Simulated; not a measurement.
**Au_C in C (Fd-3m), charge +1**

Aim: the structure, spin and electronic states of Au_C in C (Fd-3m) with charge +1. The model is a cell of 128 host atoms with 1 C taken out and 1 Au put in.

Calculated with an electronic-structure code; plane-wave PAW DFT, PBEsol; relaxation and single points of a defect supercell at fixed charge in a uniform background.

## Step 1: Starting point

The cell holds 128 atoms: 127 C and 1 Au. Its edges and angles: a = 10.052 Å, b = 10.052 Å, c = 10.052 Å, α = 60.0°, β = 60.0°, γ = 60.0°. It derives from C (space group Fd-3m). Nearest the centre at fractional (0.500, 0.500, 0.500): Au85 at 0.00 Å, C86 at 1.54 Å, C54 at 1.54 Å, C78 at 1.54 Å, C84 at 1.54 Å, C53 at 2.51 Å, C55 at 2.51 Å, C83 at 2.51 Å. The cell carries charge +1.

The host's dielectric constants go in as inputs: 5.87 for the electrons alone, 5.87 with the ions, from a response run on this crystal (DFPT, PBEsol) at that run's own cell.

The cell's shortest repeat is 10.1 Å.

The run is spin-polarised, with the moment locked to 2 μB.

## Step 2: Relaxation, PBEsol

Each atom starts 0.05 Å or so off its site in a random direction: a symmetric start keeps its symmetry, and would miss off-centre moves and Jahn–Teller distortions. Forces are taken at one point at (¼, ¼, ¼). The cell holds 1 electron fewer than the neutral one, with a uniform background that keeps it neutral on the whole. The moment is locked at 2 μB to get this spin state; other moments, where tried, are runs of their own.

qp1_M2.relax/input.yaml reads:

```yaml
crystal:
  lattice:
    - [0.0, 1.77688093, 1.77688093]
    - [1.77688093, 0.0, 1.77688093]
    - [1.77688093, 1.77688093, 0.0]
  atoms:
    - { symbol: C, position: [0.0, 0.0, 0.0] }
    - { symbol: C, position: [0.25, 0.25, 0.25] }
  supercell: [4, 4, 4]
  defects: [{ substitution: { at: 84, symbol: Au } }]
total_charge: 1
basis:
  ecutwfc: 420
  xc_grid: 2
hamiltonian:
  xc: pbesol
  pseudopotentials: { kind: paw, paw: { folder: soft_1 }, xc_functional: pbe }
kpoints:
  mp_grid: { grid: [1, 1, 1], shift: [0.25, 0.25, 0.25] }
magnetization:
  spin_polarized: true
  initial_magnetization: 2
  spin_locking: { lock_magnetization: hard }
scf:
  occupations: { method: fixed }
  max_iter: 80
output:
  forces: true
  charged_corrections: { epsilon: 5.87, static_epsilon: 5.87 }
relax:
  f_tol: 0.02
  max_steps: 80
  random_displacement: { amplitude: 0.05, seed: 7941 }
checkpoint:
  write: "../qp1_M2.relax.run"
  compress: false
  write_wavefunctions: true
  write_every: 100000
```

Command:

```bash
> dft run input.yaml --threads 4 --pin off --max-ram 7536MiB --backend cpu --events-out ev --progress --plain --runs-dir out
```

Numbers of over 12 decimals in the logs are rounded to 6 here.

Output:

```text
[... repeated set-up lines and file paths are left out, and long positions are rounded to six places ...]
Engine: dft, x86_64-unknown-linux-gnu
Pseudopotentials: kind: paw
Pseudopotential: C, paw, valence charge 4, recommended cutoff 420 eV (normal), soft_1/C.paw
Pseudopotential: Au, paw, valence charge 19, recommended cutoff 420 eV (normal), soft_1/Au.paw
Functional definition: PBEsol
  exchange = pbesol_x
  correlation = pbesol_c
Crystal: 128 atoms, lattice volume = 718.100 Å³
Basis set: ecut = 420 eV, 14163 PW (Γ), exchange–correlation on 144×144×144 points (8 copies of the dense FFT grid, shifted against one another)
Bands: 392, of which v1, the nominal top of the filled ones, is band 263 counted from 1 (262 counted from 0)
Symmetry: 1 space group operations
k-points: 1
Non-local potential: C, projectors of the file, l = 0: 2, l = 1: 2, l = 2: 1
Non-local potential: Au, projectors of the file, l = 0: 3, l = 1: 2, l = 2: 2, l = 3: 1
PAW form: soft (Blöchl's): semilocal exchange-correlation on the pseudo side does not see the compensation charge
PAW frozen core: C, regenerated for the run's functional, and the local potential with it (the file was generated under x = pbe(κ = 0.804, μ = 0.219515), c = pbe(β = 0.066725))
PAW frozen core: Au, regenerated for the run's functional, and the local potential with it (the file was generated under x = pbe(κ = 0.804, μ = 0.219515), c = pbe(β = 0.066725))
PAW one-centre angular grid: C, 110 points (default); XC on 64 Gauss nodes
PAW one-centre angular grid: Au, 590 points (default); XC on 64 Gauss nodes
Initial density: superposition of atomic densities (chi_scale 0.1, normalization cell)
Starting moments: Σ|m| = 2 μB on 128 of 128 sites
Initial wavefunctions: pseudopotential atomic-orbital guess
Functional: x = pbesol(κ = 0.804, μ = 0.123457), c = pbesol(β = 0.046)
SCF iter   1: F=—  HF=-44356.257119 eV  |F-HF|=—  |Δ(HF+E_count)|=         —  Δρ=7.52e-2 (↑7.35e-2 ↓7.52e-2)  dr2=1.27e2  dr2_m=1.82e-1  M=2.000 μB ∫|m|=2.000 μB  β_m=0.30  ethr=3.10e-3  ⟨swp⟩=4.0  Hψ=2640  notcnv=0  defer=248
preconditioner: auto → Resta (q_TF=auto, 2.590 Å⁻¹)  ε∞=4.4  [insulator: Δε(μ)=0.217 eV  Ē_g=17.195 eV  n_scr=180 (ndim 8)  ℏωp=31.5 eV  f_vac=0.000  ε∞_Penn≈4.4]
spin=Collinear: Resta preconditioning applied to the charge; magnetization (m = ρ↑ − ρ↓) channel mixes plain (no charge-response kernel on spin).
SCF iter   2: F=—  HF=-44332.727530 eV  |F-HF|=—  |Δ(HF+E_count)|=    2.35e1  Δρ=5.25e-2 (↑5.19e-2 ↓5.25e-2)  dr2=5.81e1  dr2_m=1.37e-1  M=2.000 μB ∫|m|=2.004 μB  β_m=0.61  ethr=3.10e-3  ⟨swp⟩=3.0  Hψ=1335  notcnv=0  defer=251
SCF iter   3: F=—  HF=-44311.056340 eV  |F-HF|=—  |Δ(HF+E_count)|=    2.17e1  Δρ=9.33e-3 (↑9.33e-3 ↓8.78e-3)  dr2=2.27e0  dr2_m=7.72e-3  M=2.000 μB ∫|m|=2.042 μB  β_m=0.62  ethr=3.10e-3  ⟨swp⟩=3.0  Hψ=1206  notcnv=0  defer=253
SCF iter   4: F=—  HF=-44310.547904 eV  |F-HF|=—  |Δ(HF+E_count)|=   5.08e-1  Δρ=2.58e-3 (↑2.58e-3 ↓2.48e-3)  dr2=7.57e-2  dr2_m=1.93e-3  M=2.000 μB ∫|m|=2.063 μB  β_m=0.79  ethr=4.31e-4  ⟨swp⟩=3.0  Hψ=1335  notcnv=0  defer=253
SCF iter   5: F=—  HF=-44310.615740 eV  |F-HF|=—  |Δ(HF+E_count)|=   6.78e-2  Δρ=1.17e-3 (↑1.17e-3 ↓6.15e-4)  dr2=1.96e-2  dr2_m=1.31e-3  M=2.000 μB ∫|m|=2.067 μB  β_m=0.73  ethr=1.44e-5  ⟨swp⟩=3.0  Hψ=1068  notcnv=0  defer=254
SCF iter   6: F=—  HF=-44310.616226 eV  |F-HF|=—  |Δ(HF+E_count)|=   4.86e-4  Δρ=3.02e-4 (↑3.02e-4 ↓1.49e-4)  dr2=1.23e-3  dr2_m=9.08e-5  M=2.000 μB ∫|m|=2.071 μB  β_m=0.69  ethr=3.73e-6  ⟨swp⟩=3.0  Hψ=1048  notcnv=0  defer=254
SCF iter   7: F=—  HF=-44310.615515 eV  |F-HF|=—  |Δ(HF+E_count)|=   7.10e-4  Δρ=6.96e-5 (↑6.96e-5 ↓5.25e-5)  dr2=5.45e-5  dr2_m=4.10e-6  M=2.000 μB ∫|m|=2.071 μB  β_m=0.83  ethr=2.35e-7  ⟨swp⟩=2.0  Hψ=1287  notcnv=0  defer=254
SCF iter   8: F=-44310.615554 eV  HF=-44310.615554 eV  |F-HF|=7.98e-7  |Δ(HF+E_count)|=   3.89e-5  Δρ=1.11e-5 (↑1.10e-5 ↓1.11e-5)  dr2=2.58e-6  dr2_m=5.08e-8  M=2.000 μB ∫|m|=2.072 μB  ethr=1.90e-9  ⟨swp⟩=4.5  Hψ=2170  notcnv=0
SCF 1 converged in 8 iterations: F = -44310.615554 eV  dr2 = 2.58e-6
  greatest PAW one-centre occupation: 1.002 electrons in one spin orbital (limit 2), on the Au atom at site 84 (counted from 0), in its partial waves of l = 1
relax step   1: F+E_penalty+E_count = -44310.61555358 eV  Δ(F+E_penalty+E_count) = +0.000e0 eV  max|allowed force component| = 2.190e1 eV/Å  Δτ_max = 0.0000 Å  (8 SCF iters, dr2 threshold 1.00e-5 eV, accepted)
[... the SCF cycles and remarks between the steps are left out from here to the last step ...]
relax step   2: F+E_penalty+E_count = -44327.88011142 eV  Δ(F+E_penalty+E_count) = -1.726e1 eV  max|allowed force component| = 7.325e0 eV/Å  Δτ_max = 0.1949 Å  (7 SCF iters, dr2 threshold 1.00e-4 eV, accepted)
relax step   3: F+E_penalty+E_count = -44332.24726622 eV  Δ(F+E_penalty+E_count) = -4.367e0 eV  max|allowed force component| = 1.810e0 eV/Å  Δτ_max = 0.1966 Å  (7 SCF iters, dr2 threshold 1.00e-4 eV, accepted)
relax step   4: F+E_penalty+E_count = -44332.43559418 eV  Δ(F+E_penalty+E_count) = -1.883e-1 eV  max|allowed force component| = 9.012e-1 eV/Å  Δτ_max = 0.1020 Å  (7 SCF iters, dr2 threshold 1.00e-4 eV, accepted)
relax step   5: F+E_penalty+E_count = -44332.48258063 eV  Δ(F+E_penalty+E_count) = -4.699e-2 eV  max|allowed force component| = 4.406e-1 eV/Å  Δτ_max = 0.0583 Å  (7 SCF iters, dr2 threshold 5.08e-5 eV, accepted)
relax step   6: F+E_penalty+E_count = -44332.52037014 eV  Δ(F+E_penalty+E_count) = -3.779e-2 eV  max|allowed force component| = 7.945e-2 eV/Å  Δτ_max = 0.0237 Å  (6 SCF iters, dr2 threshold 4.64e-5 eV, accepted)
relax step   7: F+E_penalty+E_count = -44332.52085337 eV  Δ(F+E_penalty+E_count) = -4.832e-4 eV  max|allowed force component| = 5.930e-2 eV/Å  Δτ_max = 0.0026 Å  (7 SCF iters, accepted)
relax step   8: F+E_penalty+E_count = -44332.52129369 eV  Δ(F+E_penalty+E_count) = -4.403e-4 eV  max|allowed force component| = 4.251e-2 eV/Å  Δτ_max = 0.0031 Å  (7 SCF iters, accepted)
relax step   9: F+E_penalty+E_count = -44332.52199213 eV  Δ(F+E_penalty+E_count) = -6.984e-4 eV  max|allowed force component| = 1.443e-1 eV/Å  Δτ_max = 0.0100 Å  (7 SCF iters, dr2 threshold 9.29e-7 eV, accepted)
relax step  10: F+E_penalty+E_count = -44332.52269291 eV  Δ(F+E_penalty+E_count) = -7.008e-4 eV  max|allowed force component| = 1.164e-1 eV/Å  Δτ_max = 0.0022 Å  (5 SCF iters, dr2 threshold 1.07e-5 eV, accepted)
relax step  11: F+E_penalty+E_count = -44332.52473018 eV  Δ(F+E_penalty+E_count) = -2.037e-3 eV  max|allowed force component| = 8.030e-2 eV/Å  Δτ_max = 0.0194 Å  (7 SCF iters, dr2 threshold 8.82e-6 eV, accepted)
relax step  12: F+E_penalty+E_count = -44332.52513211 eV  Δ(F+E_penalty+E_count) = -4.019e-4 eV  max|allowed force component| = 6.057e-2 eV/Å  Δτ_max = 0.0051 Å  (6 SCF iters, dr2 threshold 3.07e-6 eV, accepted)
relax step  13: F+E_penalty+E_count = -44332.52540439 eV  Δ(F+E_penalty+E_count) = -2.723e-4 eV  max|allowed force component| = 2.000e-2 eV/Å  Δτ_max = 0.0042 Å  (7 SCF iters, dr2 threshold 1.74e-6 eV, accepted)
iter 1 solved again at ethr=1.19e-12 eV; its pass at ethr=3.10e-3 eV (dr2=6.28e-9 eV) is discarded
SCF iter   1: F=—  HF=-44332.525404 eV  |F-HF|=—  |Δ(HF+E_count)|=         —  Δρ=7.86e-7 (↑6.46e-7 ↓7.86e-7)  dr2=6.33e-9  dr2_m=1.94e-9  M=2.000 μB ∫|m|=2.131 μB  β_m=0.30  ethr=1.19e-12  ⟨swp⟩=2.0  Hψ=2278  notcnv=0  defer=242
iter 2 did not close the SCF: its close was put off for a magnetic moment that had not settled (scf_convergence_deferred on its scf_iter line)
SCF iter   2: F=-44332.525404 eV  HF=-44332.525404 eV  |F-HF|=2.26e-10  |Δ(HF+E_count)|=  1.24e-10  Δρ=5.62e-7 (↑4.82e-7 ↓5.62e-7)  dr2=2.02e-9  dr2_m=1.27e-9  M=2.000 μB ∫|m|=2.131 μB  β_m=0.56  ethr=1.19e-12  ⟨swp⟩=2.0  Hψ=1299  notcnv=0
SCF iter   3: F=-44332.525404 eV  HF=-44332.525404 eV  |F-HF|=5.82e-11  |Δ(HF+E_count)|=  8.08e-10  Δρ=2.06e-7 (↑1.61e-7 ↓2.06e-7)  dr2=1.74e-10  dr2_m=1.76e-10  M=2.000 μB ∫|m|=2.131 μB  ethr=1.00e-12  ⟨swp⟩=1.0  Hψ=1795  notcnv=0
SCF 14 converged in 3 iterations: F = -44332.525404 eV  dr2 = 1.74e-10
relax step  14: F+E_penalty+E_count = -44332.52540439 eV  Δ(F+E_penalty+E_count) = -3.783e-9 eV  max|allowed force component| = 1.999e-2 eV/Å  Δτ_max = 0.0000 Å  (3 SCF iters, accepted)
NSCF: frozen V_eff on 1 k-points
the band table was solved once a step of the walk had ended and its energy, with any forces and stress, was formed, with the checks that follow a solve (3622 applications of the Hamiltonian). They found nothing against the state; [...]
SCF converged after 3 iterations
Magnetization: 2.0000 μB (264.0000 up, 262.0000 down)
Absolute magnetization: 2.1357 μB (∫|ρ↑−ρ↓|, with the PAW one-centre terms)
Spin contamination: 0.0036 ħ² per cell (⟨S²⟩ above its minimum at these occupations)
Per-site moments (μB) at R_I (Å): [(-9.634318036650557e-5, 0.634034), (0.000521582, 0.633723), (-2.9570672747461935e-5, 0.633501), [... 125 left out ...]
Free energy (F): -44332.525404 eV
Harris-Foulkes:  -44332.525404 eV  (|F-HF|=5.82e-11)
Internal energy: -44332.525404 eV  (E = F + TS)
E sigma→0 (E₀):  -44332.525404 eV
Fermi energy:    15.593911 (↑ 15.593911, ↓ 13.618872) eV
--- Per-component energies (eV) ---
  E_band       = 2095.526313
  E_kinetic    = 12050.214224
  E_local      = -9595.076949  (includes V_loc(G=0)·N_el)
  E_nonlocal   = 3021.860443
  E_hartree    = 2873.454847
  E_xc         = -6245.720645
  E_vxc        = -7734.104006  (∫ρ·V_xc dr)
  E_paw        = -21796.025635  (= ΣΔE_a)
  E_vpaw       = -1394.281209  (= ΣTr[D̂ρ^β])
  E_aug_tail   = 0.004112  (compensation charges beyond the density's cutoff)
  E_ewald      = -24644.225090
  E_core_change = 2.989289  (= ΣΔE_core)
  E_smearing   = -0.000000  (= −TS)
  E_closure    = -0.000000  (closes the sum)
  E_deformation_potential = 22.235186  (in the stress; not in F)
  Σ components = -44332.525404   (vs F -44332.525404, Δ=0.00e0)
--- Forces (eV/Å), atoms counted from 1 ---
  atom   1  C     -0.00175848    -0.00205508     0.00387351
  atom   2  C     -0.00123201    -0.00179717     0.00404960
  [... 50 atoms left out ...]
  atom  53  C     -0.00244103     0.00399024    -0.00349199
  atom  54  C     -0.00368941     0.00524678     0.00100857
  atom  55  C     -0.00487699     0.00614348     0.00443531
  [... 5 atoms left out ...]
  atom  61  C      0.00357467     0.00244726     0.00585715
  [... 16 atoms left out ...]
  atom  78  C      0.00303566     0.00594663     0.00173234
  atom  79  C      0.00105665    -0.00920889     0.00573349
  [... 4 atoms left out ...]
  atom  84  C      0.01236983     0.01999474    -0.01014156
  atom  85  Au    -0.01327031    -0.01134309    -0.00944877
  atom  86  C     -0.00375663     0.00644233     0.00655566
  atom  87  C     -0.00222500    -0.00370522    -0.00030789
  [... 41 atoms left out ...]
  max |Σ_I F_I| component: 1.70e-5 eV/Å
--- Charged-cell corrections in eV (Makov–Payne, q = +1.000 e, ε = 5.870) ---
  F (periodic)     = -44332.525404  (uncorrected; the corrections below are reported, never added to it)
  E_corr1          = +0.395605  (monopole, q²α_M/2εL)
  F Makov-Payne    = -44332.129799  (F + E_corr1; no measured alignment; for a localised charge, not one spread in a band: unchecked)
  no potential alignment in this run, which stands beside a crystal: run the host's input off dft write-host-input, and read the two finished runs by dft place-levels (neither reads a slab, a wire or a sheet, whose cell leaves a vacuum)
--- Band table (eV) ---
  k-point 0 ↑: bands = ["-93.4858", "-45.0494", "-44.9445", "-44.8722", [... 384 left out ...] "24.8243", "24.8814", "24.8838", "24.9266"]
  k-point 0 ↓: bands = ["-93.3184", "-44.9209", "-44.7539", "-44.6337", [... 384 left out ...] "24.8744", "24.9018", "24.9041", "24.9431"]
--- Relaxed structure (14 steps of the walk, 14 accepted, 0 SCFs on fresh bases) ---
  F+E_penalty+E_count = -44332.52540439 eV   max|allowed force component| = 1.999e-2 eV/Å
  atoms:
    - { symbol: C, position: [0.000502, -0.000127, -0.000473] }
    - { symbol: C, position: [0.062913, 0.062432, 0.062088] }
    [... 50 atoms left out ...]
    - { symbol: C, position: [0.244595, 0.500212, 0.499839] }
    - { symbol: C, position: [0.275783, 0.573513, 0.573296] }
    - { symbol: C, position: [0.246629, 0.499584, 0.752842] }
    [... 5 atoms left out ...]
    - { symbol: C, position: [0.246708, 0.753134, 0.499218] }
    [... 16 atoms left out ...]
    - { symbol: C, position: [0.574416, 0.268370, 0.579405] }
    - { symbol: C, position: [0.501272, 0.241539, 0.756219] }
    [... 4 atoms left out ...]
    - { symbol: C, position: [0.574642, 0.579851, 0.267576] }
    - { symbol: Au, position: [0.506216, 0.498513, 0.497782] }
    - { symbol: C, position: [0.578550, 0.577680, 0.577339] }
    - { symbol: C, position: [0.502379, 0.500844, 0.754590] }
    [... 41 atoms left out ...]
```

Wall time 3.5 min (4 threads of Intel Xeon Platinum 8488C (Sapphire Rapids), shared host); peak memory 3.5 GiB.

Relaxation path:

```
step  energy less that of the first step (eV)  largest force component (eV/Å)
   1                                   0.0000                         21.8961
   2                                 -17.2646                          7.3247
   3                                 -21.6317                          1.8104
   4                                 -21.8200                          0.9012
   5                                 -21.8670                          0.4406
   6                                 -21.9048                          0.0795
   7                                 -21.9053                          0.0593
   8                                 -21.9057                          0.0425
   9                                 -21.9064                          0.1443
  10                                 -21.9071                          0.1164
  11                                 -21.9092                          0.0803
  12                                 -21.9096                          0.0606
  13                                 -21.9098                          0.0200
  14                                 -21.9098                          0.0200
```

The atoms that moved most (Å, from the sites as typed, ahead of the random displacement, the mean shift of all atoms taken out):

```csv
atom,dx,dy,dz,length
C86,0.218,0.218,0.218,0.377
C84,-0.192,-0.234,0.205,0.366
C78,-0.189,0.203,-0.233,0.363
C54,0.159,-0.186,-0.187,0.308
C91,-0.012,-0.055,0.052,0.077
C79,-0.012,0.052,-0.055,0.077
C117,0.018,0.050,0.050,0.074
C87,0.043,0.048,0.019,0.067
```

The largest force component ends at 0.0200 eV/Å, within the tolerance of 0.02 eV/Å. The energy fell by 21.91 eV, counted from the randomly displaced start.

Neighbours of Au85 at the end:

```csv
atom,distance (Å)
C78,1.890
C84,1.891
C54,1.891
C86,1.897
C115,2.524
C109,2.525
C117,2.545
C93,2.572
C87,2.574
C83,2.581
C77,2.582
C61,2.584
C55,2.587
C91,2.587
C79,2.591
C53,2.611
```

(Part 1 of 2 ends here.)

[Logs are printed without paths, hosts, clocks, repeated set-up lines and the standing remarks that a program may print on its own settings, such as how far it seeks lower states.]

[Hosts, paths, dates, database ids (printed as entryN), source tags and the programs' standing remarks are cut or masked in the printed files.]

[A defect's name tells the site on which it was built; relaxed atoms can leave that site.]

[For some hosts the program warned that the k-mesh of the response run may be too coarse for force constants and the static dielectric constant; such warnings are not shown here.]
